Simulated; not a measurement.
Entries from a set of simulations; values are calculated unless marked as measured.

### Ba (P6/mmm, 1 atom in the cell): relaxing the cell for a phonon run

It takes space group P6/mmm (No. 191, hexagonal). Conventional cell: a = 3.984 Å, b = 3.984 Å, c = 3.684 Å, α = 90.00°, β = 90.00°, γ = 120.00°. Nearest to Ba lie 8 Ba at 3.68 to 3.98 Å.

```
method                                       : DFT PBEsol+D3(BJ), scalar-relativistic, plane waves, PAW
program                                      : unnamed code
settings of one run                          : cutoff 420 eV, 12×12×12 k-mesh, Methfessel-Paxton occupations, smearing width 0.15 eV
cost                                         : 4 runs, 48 s in all on 4 threads of Arm Neoverse N1, shared host (the runs of this entry)
notes                                        : This is not the structure that Ba takes at ambient pressure and room temperature (bcc); it is a model or a phase of other conditions. Spin-orbit coupling is left out, which can matter for the heavy elements here.
space group after relaxation (within 0.01 Å) : P6/mmm
lattice constant a                           : 3.984 Å
lattice constant b                           : 3.984 Å
lattice constant c                           : 3.684 Å
volume per atom                              : 50.6 Å³
```

The forces vanish by symmetry and the pressure is 0.001 GPa, within the tolerances set. The cell now holds 50.64 Å³/atom. The relaxation keeps the symmetry of its start, so it says nothing on stability against lower symmetry.

[Logs are printed without paths, hosts, clocks, repeated set-up lines and the standing remarks that a program may print on its own settings, such as how far it seeks lower states.]

[Hosts, paths, dates, database ids (printed as entryN), source tags and the programs' standing remarks are cut or masked in the printed files.]
